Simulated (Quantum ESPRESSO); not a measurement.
# CrCoO4: parallel and opposed starts

Wanted: the moments of CrCoO4 and the energy of each order that was tried.

Main program and level: Quantum ESPRESSO 7.5; LDA with U = 3.5 eV on Co d and U = 3.5 eV on Cr d (ortho-atomic projectors); plane waves with GBRV 1.5 LDA potentials, no spin-orbit coupling.

Most raw output is cut from this account.

## (1) Set-up

It takes space group Cmcm (No. 63, orthorhombic). The conventional cell has a = 5.524 Å, b = 8.308 Å, c = 6.234 Å, α = 90.00°, β = 90.00°, γ = 90.00°. Cr has 4 O at 1.67 to 1.68 Å nearest. Nearest to Co lie 6 O at 2.00 to 2.10 Å. O has 1 Cr at 1.67 Å and 1 Co at 2.00 Å nearest. Nearest to O lie 1 Cr at 1.68 Å and 2 Co at 2.10 Å. Farther neighbours and most contacts between anions are not listed.

Structure file:

```cif
data_structure
_symmetry_space_group_name_H-M 'P 1'
_symmetry_Int_Tables_number 1
_cell_length_a 4.9884
_cell_length_b 4.9884
_cell_length_c 6.2340
_cell_angle_alpha 90.000
_cell_angle_beta 90.000
_cell_angle_gamma 112.760
_cell_volume 143.05
loop_
_atom_site_label
_atom_site_type_symbol
_atom_site_fract_x
_atom_site_fract_y
_atom_site_fract_z
_atom_site_occupancy
Cr1 Cr 0.64300 0.35700 0.25000 1
Cr2 Cr 0.35700 0.64300 0.75000 1
Co3 Co 0.00000 0.00000 0.00000 1
Co4 Co 0.00000 0.00000 0.50000 1
O5 O 0.76000 0.24000 0.03300 1
O6 O 0.24000 0.76000 0.53300 1
O7 O 0.24000 0.76000 0.96700 1
O8 O 0.76000 0.24000 0.46700 1
O9 O 0.77800 0.72200 0.25000 1
O10 O 0.22200 0.27800 0.75000 1
O11 O 0.72200 0.77800 0.75000 1
O12 O 0.27800 0.22200 0.25000 1
```

The cell comes from the Crystallography Open Database.

## (2) Run 1 (ferro ++++)

The signs are those of the starting moments on the seeded atoms, the atoms that are given a moment.

Contents of pw.in:

```
&CONTROL
  calculation = 'scf'
  prefix = 'pwscf'
  outdir = './tmp'
  pseudo_dir = './pseudo'
  disk_io = 'nowf'
/
&SYSTEM
  ibrav = 0
  nat = 12
  ntyp = 3
  ecutwfc = 40
  ecutrho = 280
  nbnd = 77
  occupations = 'smearing'
  smearing = 'fd'
  degauss = 0.00367493
  nspin = 2
  starting_magnetization(1) = 0.2143
  starting_magnetization(2) = 0.1765
  starting_magnetization(3) = 0
/
&ELECTRONS
  conv_thr = 2.4d-08
  electron_maxstep = 150
  mixing_beta = 0.3
/
ATOMIC_SPECIES
Cr     51.9961 cr_lda_v1.5.uspp.F.UPF
Co     58.9332 co_lda_v1.2.uspp.F.UPF
O      15.9990 o_lda_v1.2.uspp.F.UPF
CELL_PARAMETERS angstrom
   2.7620000000   -4.1540000000    0.0000000000
   2.7620000000    4.1540000000    0.0000000000
   0.0000000000    0.0000000000    6.2340000000
ATOMIC_POSITIONS crystal
Cr      0.6430000000    0.3570000000    0.2500000000
Cr      0.3570000000    0.6430000000    0.7500000000
Co      0.0000000000    0.0000000000    0.0000000000
Co      0.0000000000    0.0000000000    0.5000000000
O       0.7600000000    0.2400000000    0.0330000000
O       0.2400000000    0.7600000000    0.5330000000
O       0.2400000000    0.7600000000    0.9670000000
O       0.7600000000    0.2400000000    0.4670000000
O       0.7780000000    0.7220000000    0.2500000000
O       0.2220000000    0.2780000000    0.7500000000
O       0.7220000000    0.7780000000    0.7500000000
O       0.2780000000    0.2220000000    0.2500000000
K_POINTS automatic
4 4 4 0 0 0
HUBBARD {ortho-atomic}
U Cr-3d 3.5000
U Co-3d 3.5000
```

Launch:

```
OMP_NUM_THREADS=1 mpirun -n 4 pw.x -nk 4 -in pw.in > pw.out
```

Run time: 2.8 min. Hardware: 4 MPI ranks of Arm Neoverse V2, shared host; peak memory 1 GiB.

Spin moment in the atom's sphere by atom:

| atom | spin moment in the atom's sphere (μB) |
| --- | --- |
| Cr1 | 0.20 |
| Cr2 | 0.20 |
| Co3 | 2.47 |
| Co4 | 2.47 |
| O5 | 0.02 |
| O6 | 0.02 |
| O7 | 0.02 |
| O8 | 0.02 |
| O9 | 0.02 |
| O10 | 0.02 |
| O11 | 0.02 |
| O12 | 0.02 |

Read from the output:

```yaml
smearing_term_ts: 7.83e-7 eV
magnetization: 6 μB
absolute_magnetization: 6.109 μB
final_state: ferromagnetic
```

## (3) Start 2: antiferro +−+−

Contents of pw.in:

```
&CONTROL
  calculation = 'scf'
  prefix = 'pwscf'
  outdir = './tmp'
  pseudo_dir = './pseudo'
  disk_io = 'nowf'
/
&SYSTEM
  ibrav = 0
  nat = 12
  ntyp = 5
  ecutwfc = 40
  ecutrho = 280
  nbnd = 71
  occupations = 'smearing'
  smearing = 'fd'
  degauss = 0.00367493
  nspin = 2
  starting_magnetization(1) = 0.2143
  starting_magnetization(2) = -0.2143
  starting_magnetization(3) = 0.1765
  starting_magnetization(4) = -0.1765
  starting_magnetization(5) = 0
/
&ELECTRONS
  conv_thr = 2.4d-08
  electron_maxstep = 150
  mixing_beta = 0.3
/
ATOMIC_SPECIES
Cr1    51.9961 cr_lda_v1.5.uspp.F.UPF
Cr2    51.9961 cr_lda_v1.5.uspp.F.UPF
Co1    58.9332 co_lda_v1.2.uspp.F.UPF
Co2    58.9332 co_lda_v1.2.uspp.F.UPF
O      15.9990 o_lda_v1.2.uspp.F.UPF
CELL_PARAMETERS angstrom
   2.7620000000   -4.1540000000    0.0000000000
   2.7620000000    4.1540000000    0.0000000000
   0.0000000000    0.0000000000    6.2340000000
ATOMIC_POSITIONS crystal
Cr1     0.6430000000    0.3570000000    0.2500000000
Cr2     0.3570000000    0.6430000000    0.7500000000
Co1     0.0000000000    0.0000000000    0.0000000000
Co2     0.0000000000    0.0000000000    0.5000000000
O       0.7600000000    0.2400000000    0.0330000000
O       0.2400000000    0.7600000000    0.5330000000
O       0.2400000000    0.7600000000    0.9670000000
O       0.7600000000    0.2400000000    0.4670000000
O       0.7780000000    0.7220000000    0.2500000000
O       0.2220000000    0.2780000000    0.7500000000
O       0.7220000000    0.7780000000    0.7500000000
O       0.2780000000    0.2220000000    0.2500000000
K_POINTS automatic
4 4 4 0 0 0
HUBBARD {ortho-atomic}
U Cr1-3d 3.5000
U Cr2-3d 3.5000
U Co1-3d 3.5000
U Co2-3d 3.5000
```

It took 4.4 min on 4 MPI ranks; peak memory 1.1 GiB; 18 min of CPU time.

Spin moment in the atom's sphere by atom:

| atom | spin moment in the atom's sphere (μB) |
| --- | --- |
| Cr1 | 0.00 |
| Cr2 | 0.00 |
| Co3 | 2.48 |
| Co4 | -2.48 |
| O5 | 0.02 |
| O6 | -0.02 |
| O7 | 0.02 |
| O8 | -0.02 |
| O9 | 0.00 |
| O10 | 0.00 |
| O11 | 0.00 |
| O12 | 0.00 |

Read from the output:

- smearing term TS: 8.48e-7 eV
- magnetization: 0 μB
- absolute magnetization: 5.674 μB
- final state: antiferromagnetic

The typed signs were not kept.

## (4) Run 3 (ferri ++−−)

Contents of pw.in:

```
&CONTROL
  calculation = 'scf'
  prefix = 'pwscf'
  outdir = './tmp'
  pseudo_dir = './pseudo'
  disk_io = 'nowf'
/
&SYSTEM
  ibrav = 0
  nat = 12
  ntyp = 3
  ecutwfc = 40
  ecutrho = 280
  nbnd = 71
  occupations = 'smearing'
  smearing = 'fd'
  degauss = 0.00367493
  nspin = 2
  starting_magnetization(1) = 0.2143
  starting_magnetization(2) = -0.1765
  starting_magnetization(3) = 0
/
&ELECTRONS
  conv_thr = 2.4d-08
  electron_maxstep = 150
  mixing_beta = 0.3
/
ATOMIC_SPECIES
Cr     51.9961 cr_lda_v1.5.uspp.F.UPF
Co     58.9332 co_lda_v1.2.uspp.F.UPF
O      15.9990 o_lda_v1.2.uspp.F.UPF
CELL_PARAMETERS angstrom
   2.7620000000   -4.1540000000    0.0000000000
   2.7620000000    4.1540000000    0.0000000000
   0.0000000000    0.0000000000    6.2340000000
ATOMIC_POSITIONS crystal
Cr      0.6430000000    0.3570000000    0.2500000000
Cr      0.3570000000    0.6430000000    0.7500000000
Co      0.0000000000    0.0000000000    0.0000000000
Co      0.0000000000    0.0000000000    0.5000000000
O       0.7600000000    0.2400000000    0.0330000000
O       0.2400000000    0.7600000000    0.5330000000
O       0.2400000000    0.7600000000    0.9670000000
O       0.7600000000    0.2400000000    0.4670000000
O       0.7780000000    0.7220000000    0.2500000000
O       0.2220000000    0.2780000000    0.7500000000
O       0.7220000000    0.7780000000    0.7500000000
O       0.2780000000    0.2220000000    0.2500000000
K_POINTS automatic
4 4 4 0 0 0
HUBBARD {ortho-atomic}
U Cr-3d 3.5000
U Co-3d 3.5000
```

Run time: 3 min. Hardware: 4 MPI ranks; peak memory 0.98 GiB.

Spin moment in the atom's sphere by atom:

| atom | spin moment in the atom's sphere (μB) |
| --- | --- |
| Cr1 | -0.14 |
| Cr2 | -0.14 |
| Co3 | -2.48 |
| Co4 | -2.48 |
| O5 | -0.03 |
| O6 | -0.03 |
| O7 | -0.03 |
| O8 | -0.03 |
| O9 | -0.03 |
| O10 | -0.03 |
| O11 | -0.03 |
| O12 | -0.03 |

This step gave:

```yaml
smearing_term_ts: 7.07e-6 eV
magnetization: -6 μB
absolute_magnetization: 6.079 μB
final_state: ferromagnetic
```

The typed signs were not kept.

## (5) Ranking

An order is kept where moments of 0.15 μB or more survive with the typed signs; meshes match where a doubled cell samples the same k points as the first cell.

Orders:

| start | final state | typed order kept | energy over the lowest (meV a seeded atom) | largest site moment (μB) | net moment (μB a cell of the first run) | mesh matched | CPU time (s) |
| --- | --- | --- | --- | --- | --- | --- | --- |
| ferro ++++ | ferromagnetic | yes | 1.984 | 2.469 | 6 | yes | 667.8 |
| antiferro +-+- | antiferromagnetic | no | 0 | 2.483 | 0 | yes | 1051 |
| ferri ++-- | ferromagnetic | no | 2.188 | 2.483 | 6 | yes | 731.4 |

## (6) The lowest state again, with its states saved

Contents of pw.in:

```
&CONTROL
  calculation = 'scf'
  prefix = 'pwscf'
  outdir = './tmp'
  pseudo_dir = './pseudo'
  disk_io = 'low'
/
&SYSTEM
  ibrav = 0
  celldm(1) = 8
  nat = 12
  ntyp = 5
  ecutwfc = 40
  ecutrho = 280
  nbnd = 75
  occupations = 'smearing'
  smearing = 'fd'
  degauss = 0.00367493
  nspin = 2
  starting_magnetization(1) = 0.2143
  starting_magnetization(2) = -0.2143
  starting_magnetization(3) = 0.1765
  starting_magnetization(4) = -0.1765
  starting_magnetization(5) = 0
/
&ELECTRONS
  conv_thr = 2.4d-08
  electron_maxstep = 150
  mixing_beta = 0.3
/
ATOMIC_SPECIES
Cr1    51.9961 cr_lda_v1.5.uspp.F.UPF
Cr2    51.9961 cr_lda_v1.5.uspp.F.UPF
Co1    58.9332 co_lda_v1.2.uspp.F.UPF
Co2    58.9332 co_lda_v1.2.uspp.F.UPF
O      15.9990 o_lda_v1.2.uspp.F.UPF
CELL_PARAMETERS alat
   0.6524279445270   -0.9812402902119    0.0000000000000
   0.6524279445270    0.9812402902119    0.0000000000000
   0.0000000000000    0.0000000000000    1.4725690826146
ATOMIC_POSITIONS crystal
Cr1     0.6430000000    0.3570000000    0.2500000000
Cr2     0.3570000000    0.6430000000    0.7500000000
Co1     0.0000000000    0.0000000000    0.0000000000
Co2     0.0000000000    0.0000000000    0.5000000000
O       0.7600000000    0.2400000000    0.0330000000
O       0.2400000000    0.7600000000    0.5330000000
O       0.2400000000    0.7600000000    0.9670000000
O       0.7600000000    0.2400000000    0.4670000000
O       0.7780000000    0.7220000000    0.2500000000
O       0.2220000000    0.2780000000    0.7500000000
O       0.7220000000    0.7780000000    0.7500000000
O       0.2780000000    0.2220000000    0.2500000000
K_POINTS automatic
4 4 4 0 0 0
HUBBARD {ortho-atomic}
U Cr1-3d 3.5000
U Cr2-3d 3.5000
U Co1-3d 3.5000
U Co2-3d 3.5000
```

It took 5 min on 4 MPI ranks; peak memory 1.1 GiB; 20 min of CPU time.

This step gave:

```
smearing term TS       : 8.46e-7 eV
magnetization          : 0 μB
absolute magnetization : 5.674 μB
final state            : antiferromagnetic
largest moment         : 2.483 μB
```

The typed signs were not kept.

## (7) Projections on atomic orbitals

projwfc.x projects the saved states on orthogonalised atomic orbitals of the pseudopotential files.

Wall time 3.4 s (4 MPI ranks); peak memory 0.39 GiB; 14 s of CPU time.

| atom | moment in the sphere (μB) | Löwdin moment (μB) | Löwdin charge (e) |
| --- | --- | --- | --- |
| Cr1 | -0.001 | -0.001 | 12.517 |
| Cr2 | 0.000 | 0.000 | 12.517 |
| Co3 | 2.483 | 2.640 | 16.725 |
| Co4 | -2.483 | -2.640 | 16.725 |
| O5 | 0.022 | 0.029 | 6.393 |
| O6 | -0.022 | -0.029 | 6.393 |
| O7 | 0.022 | 0.029 | 6.393 |
| O8 | -0.022 | -0.029 | 6.393 |
| O9 | 0.000 | 0.000 | 6.419 |
| O10 | 0.000 | 0.000 | 6.419 |
| O11 | 0.000 | 0.000 | 6.419 |
| O12 | 0.000 | 0.000 | 6.419 |

## (8) Occupations of the corrected shells in the lowest state

Occupations of the Hubbard shells:

| block | type | shell | spin | electrons | occupation numbers |
| --- | --- | --- | --- | --- | --- |
| 1 | Cr1 | 3d | up | 2.085 | 0.389 0.403 0.425 0.431 0.437 |
| 1 | Cr1 | 3d | down | 2.085 | 0.389 0.403 0.425 0.431 0.437 |
| 2 | Cr2 | 3d | up | 2.085 | 0.389 0.403 0.425 0.431 0.437 |
| 2 | Cr2 | 3d | down | 2.085 | 0.389 0.403 0.425 0.431 0.437 |
| 3 | Co1 | 3d | up | 4.914 | 0.960 0.977 0.990 0.992 0.995 |
| 3 | Co1 | 3d | down | 2.298 | 0.054 0.141 0.172 0.956 0.974 |
| 4 | Co2 | 3d | up | 2.298 | 0.054 0.141 0.172 0.956 0.974 |
| 4 | Co2 | 3d | down | 4.914 | 0.960 0.977 0.990 0.992 0.995 |

## (9) What came out

```yaml
lowest_state_found: antiferromagnetic (from antiferro +-+-)
largest_site_moment: 2.48 μB
next_state_with_moments: ferromagnetic, 1.98 meV a seeded atom higher
```

What this shows: The two lowest states lie so close that the mesh, the smearing, the functional or spin–orbit coupling could swap them. 2 starts left the typed signs, so such an energy belongs to the state reached, not the one typed. The largest moment reads 2.48 μB in the sphere and 2.64 μB by Löwdin projection; a site moment hangs on how space is shared out. This is the lowest of 3 collinear or spinless starts, no proof of the ground state.

[Logs and program files are shortened in this print: banners, set-up blocks, solver, clock and traceback lines can be left out without a mark of their own.]

[Logs are printed without paths, hosts, clocks, repeated set-up lines and the standing remarks that a program may print on its own settings, such as how far it seeks lower states.]

[Hosts, paths, dates, database ids (printed as entryN), source tags and the programs' standing remarks are cut or masked in the printed files.]

[Where a cell is said to come from a database of computed structures, the database is the Materials Project.]
